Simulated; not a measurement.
# AlCu3: spectral function in the small cell's zone, part 2 of 2

How much of the parent's band structure survives the superstructure in AlCu3?

DFT, LDA, plane-wave PAW, default files, scalar-relativistic (the session's first sound run).

So far: Starting point; Unfolding onto the small cell.

**2. Unfolding onto the small cell (continued)**

Shapes are the site's partial DOS without matrix elements, which overweights lines from ligand s bands. Table of intensity by emission energy less the core level's binding energy, zero at the Fermi level; read off at these points; values in % of the unpolarised maximum:

| emission energy less the core level's binding energy (eV) | Cu L-alpha | Al K-beta | Al K-beta, E along x | Al K-beta, E along y | Al K-beta, E along z | Al L2,3 |
| --- | --- | --- | --- | --- | --- | --- |
| -12.00 | 0.592 | 1.96 | 2.01 | 2.00 | 1.87 | 1.68 |
| -11.50 | 0.676 | 2.57 | 2.64 | 2.64 | 2.42 | 2.65 |
| -11.00 | 0.781 | 3.70 | 3.82 | 3.83 | 3.44 | 5.44 |
| -10.50 | 0.916 | 5.95 | 6.19 | 6.23 | 5.42 | 12.5 |
| -10.00 | 1.10 | 9.79 | 10.3 | 10.4 | 8.72 | 23.0 |
| -9.50 | 1.35 | 15.0 | 15.8 | 16.0 | 13.0 | 34.4 |
| -9.00 | 1.70 | 20.8 | 22.2 | 22.5 | 17.6 | 46.1 |
| -8.50 | 2.22 | 26.9 | 28.4 | 29.1 | 23.3 | 58.7 |
| -8.00 | 3.01 | 33.2 | 33.9 | 34.9 | 30.7 | 77.1 |
| -7.50 | 4.19 | 39.2 | 38.5 | 40.2 | 39.0 | 96.7 |
| -7.00 | 6.00 | 48.6 | 46.2 | 48.9 | 50.6 | 95.3 |
| -6.50 | 9.09 | 65.7 | 63.1 | 64.5 | 69.5 | 76.5 |
| -6.00 | 14.6 | 82.0 | 78.6 | 79.9 | 87.5 | 68.5 |
| -5.50 | 24.9 | 90.2 | 86.5 | 86.7 | 97.6 | 54.2 |
| -5.00 | 43.4 | 94.5 | 93.2 | 90.4 | 99.9 | 32.9 |
| -4.72 | 56.8 | 95.2 | 95.8 | 93.7 | 96.1 | 24.5 |
| -4.50 | 67.4 | 94.3 | 97.0 | 94.6 | 91.4 | 21.4 |
| -4.32 | 75.2 | 92.5 | 97.3 | 92.8 | 87.4 | 20.5 |
| -4.00 | 86.0 | 86.8 | 94.8 | 83.6 | 81.9 | 20.3 |
| -3.50 | 97.1 | 74.8 | 80.6 | 67.7 | 76.1 | 20.2 |
| -3.22 | 99.9 | 67.6 | 69.8 | 61.8 | 71.1 | 22.0 |
| -3.00 | 98.8 | 62.7 | 63.3 | 58.2 | 66.5 | 24.9 |
| -2.50 | 81.1 | 61.4 | 63.2 | 56.0 | 64.8 | 32.3 |
| -2.00 | 48.3 | 75.6 | 79.7 | 66.2 | 80.7 | 38.0 |
| -1.50 | 24.6 | 92.3 | 97.5 | 85.4 | 93.9 | 39.1 |
| -1.00 | 14.3 | 99.9 | 105 | 98.6 | 95.2 | 40.5 |
| -0.92 | 13.3 | 99.9 | 105 | 99.2 | 94.7 | 40.9 |
| -0.50 | 9.26 | 91.7 | 95.6 | 92.1 | 85.5 | 41.4 |
| 0.00 | 5.87 | 57.8 | 58.9 | 58.2 | 53.0 | 25.3 |
| 0.50 | 3.58 | 21.7 | 21.8 | 21.6 | 19.8 | 4.61 |
| 1.00 | 2.43 | 8.36 | 8.53 | 8.24 | 7.87 | 0.689 |

Sums over each group's atoms; left-over states aren't shared out by site. Site centres, by row:

| group | element | shell | occupied states | centre of occupied part (eV) | centre up to the window's top (eV) |
| --- | --- | --- | --- | --- | --- |
| Cu1 | Cu | 4s | 3.123 | -5.589 | -1.347 |
| Cu1 | Cu | 3d | 38.99 | -3.465 | -3.34 |
| Cu5 | Cu | 4s | 1.593 | -5.513 | -1.384 |
| Cu5 | Cu | 3d | 19.5 | -3.514 | -3.387 |
| Al7 | Al | 3s | 2.366 | -5.771 | -2.604 |
| Al7 | Al | 3p | 5.489 | -3.9 | -1.099 |

Window up to 6.1 eV. Shell moments, by row:

| element | shell | occupied states an atom | centre of occupied part (eV) | rms width of occupied part (eV) | centre up to the window's top (eV) | rms width up to the window's top (eV) |
| --- | --- | --- | --- | --- | --- | --- |
| Cu | 4s | 0.786 | -5.564 | 2.854 | -1.359 | 5.18 |
| Cu | 4p* | 0.1614 | -2.483 | 2.003 | 2.88 | 3.042 |
| Cu | 3d | 9.748 | -3.481 | 1.037 | -3.356 | 1.35 |
| Al | 3s | 1.183 | -5.771 | 2.808 | -2.604 | 4.953 |
| Al | 3p | 2.745 | -3.9 | 2.495 | -1.099 | 4.068 |

Broadened DOS, unweighted empty DOS against E, zero at the Fermi level; read off at these points:

| E (eV) | broadened DOS, unweighted empty DOS (states/eV/cell) |
| --- | --- |
| -0.93 | 2.1e-5 |
| -0.72 | 9.2e-4 |
| -0.53 | 0.0180 |
| -0.23 | 0.360 |
| -0.03 | 1.08 |
| 0.17 | 1.80 |
| 0.38 | 2.03 |
| 0.57 | 1.93 |
| 0.88 | 1.84 |
| 1.07 | 1.84 |
| 1.27 | 1.80 |
| 1.48 | 1.67 |
| 1.68 | 1.47 |
| 1.98 | 1.15 |
| 2.17 | 1.04 |
| 2.38 | 1.13 |
| 2.58 | 1.49 |
| 2.88 | 2.41 |
| 3.08 | 2.91 |
| 3.27 | 3.18 |
| 3.48 | 3.24 |
| 3.67 | 3.12 |
| 3.98 | 2.87 |
| 4.17 | 2.76 |
| 4.38 | 2.73 |
| 4.58 | 2.77 |
| 4.78 | 2.87 |
| 5.08 | 3.16 |
| 5.28 | 3.28 |
| 5.47 | 3.26 |

The spectra weight each projected shell by its atomic cross section (Dirac–Hartree–Slater) and angular factor, for linear light with the analyser at 0° from the polarisation. Broadening, on top of any smearing of the DOS itself: a Gaussian of 0.35 eV and a Lorentzian of 0.1 eV plus 0.05 times the binding energy (full widths), Fermi edge at 20 K. Curves are cut 10 eV under the photon energy, above any shell that the free atom's threshold puts out of reach, or at the lower edge of the window: 11.2 eV at 21.2 eV, 12.2 eV at 100 eV, 12.2 eV at 1486.7 eV and 12.2 eV at 5414.7 eV. A star in tables and legends marks shells that hold the states left over by the projection (1.2 % of the filled ones), a stand-in for orbitals that the files don't project on. Dipole terms alone, which is rough above 3 keV; no background, satellites or final-state effects.

Share of each shell in the spectrum's area (%), by photon energy:

| shell | 21.2 eV | 100 eV | 1486.7 eV | 5414.7 eV |
| --- | --- | --- | --- | --- |
| Cu 4s | 1.0 | 0.4 | 4.0 | 31.5 |
| Cu 3d | 95.1 | 98.3 | 92.9 | 57.0 |
| Al 3s | 2.8 | 0.5 | 2.5 | 10.7 |

Cross sections used, in Mb an electron:

| shell | 21.2 eV | 100 eV | 1486.7 eV | 5414.7 eV |
| --- | --- | --- | --- | --- |
| Cu 4s | 0.027 | 0.018 | 2.8e-4 | 1.9e-5 |
| Cu 3d | 0.80 | 0.72 | 8.0e-4 | 5.5e-6 |
| Al 3s | 0.15 | 0.053 | 3.5e-4 | 1.3e-5 |

States with weight above 0.08 nearest the zero at Γ of the zone, within the window kept, -8.9 to 3.1 eV (levels that the program groups as degenerate share a row):

| E (eV) | weight, total |
| --- | --- |
| -2.78 | 0.46 |
| -2.70 | 0.68 |
| -2.68 | 0.14 |
| -2.53 | 0.37 |
| -2.53 | 0.10 |
| -2.47 | 0.22 |
| -2.44 | 0.96 |
| -2.31 | 0.34 |
| -1.60 | 0.10 |
| 1.68 | 0.82 |

States with weight above 0.08 nearest the zero at M of the zone, within the window kept, -8.9 to 3.1 eV (levels that the program groups as degenerate share a row):

| E (eV) | weight, total |
| --- | --- |
| -2.93 | 0.27 |
| -2.90 | 0.23 |
| -2.37 | 0.40 |
| -2.29 | 0.38 |
| -2.20 | 0.37 |
| -1.61 | 0.40 |
| -1.33 | 0.48 |
| -0.48 | 0.44 |
| 0.07 | 0.46 |
| 1.83 | 0.08 |

States with weight above 0.08 nearest the zero at K of the zone, within the window kept, -8.9 to 3.1 eV (levels that the program groups as degenerate share a row):

| E (eV) | weight, total |
| --- | --- |
| -2.81 | 0.33 |
| -2.77 | 0.45 |
| -2.61 | 0.28 |
| -2.49 | 0.44 |
| -2.41 | 0.44 |
| -0.16 | 0.12 |
| 0.96 | 0.79 |
| 1.28 | 0.85 |
| 1.53 | 0.82 |
| 1.90 | 0.11 |

States with weight above 0.08 nearest the zero at A of the zone, within the window kept, -8.9 to 3.1 eV (levels that the program groups as degenerate share a row):

| E (eV) | weight, total |
| --- | --- |
| -3.74 | 1.29 |
| -3.31 | 0.77 |
| -3.22 | 0.43 |
| -2.94 | 0.67 |
| -2.82 | 0.66 |
| -2.71 | 0.85 |
| -2.61 | 0.49 |
| -2.29 | 0.31 |
| -0.81 | 0.12 |
| 2.49 | 0.11 |

At this lattice the functional leaves a pressure of -6.3 GPa, which narrows the bands against the functional's own equilibrium. At the Fermi level the DOS is 2.55 states/eV a cell.

**3. With r²SCAN**

This step: DFT, r2SCAN, plane-wave PAW, default files, scalar-relativistic.

The run is repeated with r²SCAN on the same cell, to see how much the levels hang on the functional.

Contents of input.yaml:

```yaml
crystal:
  lattice:
    - [4.1725144, 0.0, 0.0]
    - [0.0, 5.10701746, 0.0]
    - [0.0, 0.0, 4.51171531]
  atoms:
    - { symbol: Cu, position: [0.5, 0.75094031, 0.83993532] }
    - { symbol: Cu, position: [0.5, 0.24905969, 0.83993532] }
    - { symbol: Cu, position: [0.0, 0.74905969, 0.16006468] }
    - { symbol: Cu, position: [0.0, 0.25094031, 0.16006468] }
    - { symbol: Cu, position: [0.5, 0.0, 0.33732505] }
    - { symbol: Cu, position: [0.0, 0.5, 0.66267495] }
    - { symbol: Al, position: [0.5, 0.5, 0.33889] }
    - { symbol: Al, position: [0.0, 0.0, 0.66111] }
kpoints:
  mp_grid: { grid: [8, 8, 8] }
scf:
  occupations: { method: fermi_dirac, width: 0.05 }
  n_extra_bands: 11
hamiltonian:
  xc: r2scan
  pseudopotentials: { kind: paw }
output:
  forces: true
  stress: true
  eigenstates:
    kpoints:
      - [0.0, 0.0, 0.0]
      - [0.0, 0.08270833, 0.0421855]
      - [0.0, 0.16541667, 0.084371]
      - [0.0, 0.248125, 0.1265565]
      - [0.0, 0.33083333, 0.168742]
      - [0.0, 0.41354167, 0.2109275]
      # [... 48 more points ...]
      - [0.5, -0.283195, -0.07191983]
      - [0.5, -0.338334, 0.012451]
    e_range: [-9.0, 4.0]
    unfold: { supercell_matrix: [[0, 0, 1], [2, 0, 0], [1, 2, 0]] }
```

Run with:

```
dft run input.yaml --threads 4 --pin off --max-ram 10240MiB --backend cpu --events-out ev --progress --plain --runs-dir out
```

Numbers of over 12 decimals in the logs are rounded to 6 here.

Log:

```text
[...]
Crystal: 8 atoms, lattice volume = 96.141 Å³
Basis set: ecut = 500 eV, 2441 PW (Γ), exchange–correlation on 128×160×144 points (64 copies of the dense FFT grid, shifted against one another)
Bands: 71, of which v1, the nominal top of the filled ones, is band 60 counted from 1 (59 counted from 0)
Symmetry: 8 space group operations
[...]
k-points: 125 of 512
[...]
SCF iter   1: F=—  HF=-40869.980749 eV  |F-HF|=—  |Δ(HF+E_count)|=         —  Δρ=3.66e-2  dr2=7.83e-1  dr2_τ=1.57e-2  ethr=1.77e-3  ⟨swp⟩=5.2  Hψ=31791  notcnv=0  defer=136
[...]
SCF iter   9: F=-40869.871198 eV  HF=-40869.871198 eV  |F-HF|=3.71e-8  |Δ(HF+E_count)|=   3.92e-8  Δρ=8.15e-6  dr2=4.50e-8  dr2_τ=3.77e-10  ethr=8.33e-11  ⟨swp⟩=8.6  Hψ=37774  notcnv=0
SCF 1 converged in 9 iterations: F = -40869.871198 eV  dr2 = 4.50e-8
[...]
NSCF: frozen V_eff on 56 k-points
SCF converged after 9 iterations
Free energy (F): -40869.871198 eV
[...]
Internal energy: -40869.851207 eV  (E = F + TS)
E sigma→0 (E₀):  -40869.861203 eV
Entropy (-TS):   -0.019991 eV (-2.499 meV/atom)
Fermi energy:    15.304937 eV
[...]
--- Forces (eV/Å), atoms counted from 1 ---
  atom   1  Cu     0.00000000    -0.00122198    -0.03358154
  atom   2  Cu     0.00000000     0.00122198    -0.03358154
  atom   3  Cu     0.00000000     0.00122198     0.03358154
  atom   4  Cu    -0.00000000    -0.00122198     0.03358154
  atom   5  Cu    -0.00000000     0.00000000    -0.05020982
  atom   6  Cu     0.00000000     0.00000000     0.05020982
  atom   7  Al     0.00000000     0.00000000    -0.02553033
  atom   8  Al    -0.00000000     0.00000000     0.02553033
  max |Σ_I F_I| component: 6.94e-18 eV/Å
--- Stress (GPa, compression-positive) ---
        0.959850       0.000000       0.000000
        0.000000       0.231629      -0.000000
        0.000000      -0.000000      -0.124164
  P = ⅓ Tr σ = 0.3558 GPa (3.558 kbar)
--- Band table (eV; the first three rows and the last of 125) ---
  k-point 0: bands = [... 56 lower, 13.0576, 13.6103, 14.0322, 14.8471, 17.1837, 18.6579, 19.1126, 19.4498, ... 7 higher]
  k-point 1: bands = [... 56 lower, 13.1704, 13.2756, 14.0113, 15.8262, 17.2128, 17.5652, 17.8782, 19.8216, ... 7 higher]
  k-point 2: bands = [... 56 lower, 13.0358, 13.9606, 14.0923, 16.4240, 16.4691, 17.1335, 17.6982, 18.6684, ... 7 higher]
  k-point 124: bands = [... 56 lower, 12.9337, 12.9337, 13.2545, 13.2545, 13.3400, 13.3400, 22.4468, 22.4468, ... 7 higher]
```

The job ended after 34 s (4 threads of Intel Xeon Platinum 8488C (Sapphire Rapids), shared host; peak memory 1.2 GiB).

Numbers from this step:

```
free energy             : -40869.8712 eV
energy at zero smearing : -40869.8612 eV
smearing term TS        : 0.01999 eV
Fermi energy            : 15.30 eV
pressure                : 0.3558 GPa
```

A(k,E), total over k along the path and E. Zero: Fermi level.

Ten even steps from '_' (0.01 eV⁻¹) to '@' (4.41 eV⁻¹), each cell a mean:
```
________::__________........________________________--==--::
____..::::________..::__......____..________________....____
::::..____________..::____......::..______________________--
__________..______--..____..______________________________::
______..________..::____________________________________::__
____________....::..________..__________________________::__
____..______......__..________________________________::____
____..________....__..________..____________________::::____
__..________..::______..______..__________________::--..____
....__......::..______....____..::....____..__..::--......__
**--::--==++--==========++==----++++====----==++**++++==----
@@####**++==--======++==++**%%%%%%@@%%%%%%####********++++==
**%%####******++======++++++++******##**********++==--======
----++======--============++++==----==++********++====++####
::::::==++++==++******++++==--::::..............::::::--++**
::..::....::----------::....::....::..__________..--====::..
____________......__....______..________________::::..______
__________....________..________________________::__________
__________..____________..__________..________::..__________
________________________..____________..______::____________
________..____________________________..____--..____________
__________________________..__________....--::______________
```
Columns: k along the path (Å⁻¹) from 0 to 6.83 (not evenly spaced); rows upwards: E (eV) from -8.7 to 3.25.

Peaks of A(k,E) at the labelled points: for each region the eleven nearest the zero at most, each over 6 % of that point's highest, and the highest may be left out; weight and spread sum the levels within three half widths or 0.3 eV, so near peaks share levels. Peaks of the spectral function, the first 40 of 51 rows:

| point | weight on | E (eV) | A (1/eV) | weight near the peak | rms spread of levels (eV) |
| --- | --- | --- | --- | --- | --- |
| Γ | total | -6.6 | 0.677 | 0.295 | 0 |
| Γ | total | -5.08 | 1.337 | 0.821 | 0.185 |
| Γ | total | -4.08 | 1.591 | 1.098 | 0.242 |
| Γ | total | -3.44 | 3.901 | 2.72 | 0.196 |
| Γ | total | -2.68 | 5.283 | 3.994 | 0.179 |
| Γ | total | -1.72 | 0.475 | 0.111 | 0.079 |
| Γ | total | 1.88 | 1.752 | 0.818 | 0 |
| M | total | -6.02 | 1.018 | 0.406 | 0 |
| M | total | -5.16 | 2.111 | 1.761 | 0.201 |
| M | total | -4.84 | 2.28 | 2.276 | 0.266 |
| M | total | -4.48 | 2.551 | 1.929 | 0.214 |
| M | total | -3.72 | 3.392 | 2.2 | 0.155 |
| M | total | -3.04 | 2.041 | 1.274 | 0.159 |
| M | total | -2.38 | 2.405 | 1.198 | 0.07 |
| M | total | -1.68 | 1.266 | 0.869 | 0.143 |
| M | total | -1.42 | 1.339 | 0.869 | 0.143 |
| M | total | -0.44 | 1.089 | 0.443 | 0 |
| M | total | 0.1 | 1.087 | 0.456 | 0 |
| K | total | -5.74 | 0.539 | 0.147 | 0 |
| K | total | -5.14 | 2.347 | 1.194 | 0.167 |
| K | total | -4.56 | 3.975 | 2.566 | 0.165 |
| K | total | -3.62 | 2.647 | 1.736 | 0.21 |
| K | total | -2.84 | 2.793 | 2.406 | 0.221 |
| K | total | -2.56 | 2.531 | 2.091 | 0.166 |
| K | total | -0.12 | 0.361 | 0.12 | 0 |
| K | total | 0.94 | 1.985 | 1.646 | 0.215 |
| K | total | 1.38 | 2.409 | 2.491 | 0.293 |
| K | total | 1.64 | 2.292 | 1.698 | 0.145 |
| A | total | -4.92 | 0.493 | 0.163 | 0.091 |
| A | total | -4.22 | 2.136 | 2.791 | 0.176 |
| A | total | -3.86 | 4.837 | 3.482 | 0.263 |
| A | total | -3.38 | 3.281 | 3.211 | 0.317 |
| A | total | -2.86 | 4.35 | 3.158 | 0.189 |
| A | total | -0.82 | 0.364 | 0.183 | 0.11 |
| L | total | -5.34 | 2.267 | 1.693 | 0.158 |
| L | total | -5.06 | 2.292 | 1.693 | 0.158 |
| L | total | -4.24 | 3.164 | 1.751 | 0.095 |
| L | total | -3.48 | 1.634 | 1.661 | 0.177 |
| L | total | -3.1 | 3.227 | 3.152 | 0.26 |
| L | total | -2.82 | 3.451 | 2.727 | 0.182 |

Levels are drawn here with a half width of 0.15 eV, so heights of A(k,E) don't compare between steps with other widths.

**4. Results**

```yaml
least_gap_of_the_main_run_on_its_meshes_and_path: under 0.05 eV or none
weight_of_the_stored_levels_near_the_edges_6_ev_each_way_at_most_held_by_levels_of_under_half_a_state: 56 %, in 24.2 levels a point
strongest_listed_peak_within_13_ev_of_the_zero_at_1486p7_ev: 2.9 eV binding, mostly Cu 3d
strongest_listed_peak_within_13_ev_of_the_zero_at_21p2_ev: 2.9 eV binding, mostly Cu 3d
cu_3d_centre_of_the_filled_part: -3.48 eV (9.7 states an atom)
```

In AlCu3, 17 % of the unfolded weight of the stored levels near the edges (6 eV each way at most) lies in levels of weight 0.8 or more, which follow one band of the small cell, and 56 % in levels under 0.5 (counting the strongest levels, 40 or so a point); close or degenerate levels can share a band's weight without a visible splitting, and the cell has no clear gap on its mesh. At 21.2 eV the valence spectrum has its highest listed peaks within 10.8 eV at 2.9 eV (Cu 3d) and 4.2 eV (Cu 3d). At 1486.7 eV the valence spectrum has its highest listed peaks within 11.8 eV at 2.9 eV (Cu 3d) and 4.2 eV (Cu 3d). The shell named is the one with most of the intensity, cross sections included, not always the one with most states there. In the main run, from 1486.7 eV towards hard X-rays the Cu 4s share grows by 27 points, as its cross section falls more slowly with photon energy than those of the shells it gains on. The structure comes from a computed Materials Project entry, not from a measurement. The small cell is a construct: the lattice that results if the sites told apart by the superstructure are taken as alike. No such crystal need exist. Point labels of the unfolded spectra are those of the small cell's ideal zone; band tables of other cells use their own zones, and a strained cell shifts the points a little. In an ordered cell, fractional weights come from the new period, which folds the small cell's bands onto each other and mixes them.

[Logs are printed without paths, hosts, clocks, repeated set-up lines and the standing remarks that a program may print on its own settings, such as how far it seeks lower states.]

[Hosts, paths, dates, database ids (printed as entryN), source tags and the programs' standing remarks are cut or masked in the printed files.]

[Maps of the electrostatic potential energy from the program leave out the sawtooth potential of an applied field or a dipole correction, so their vacuum need not be flat; work functions include it.]
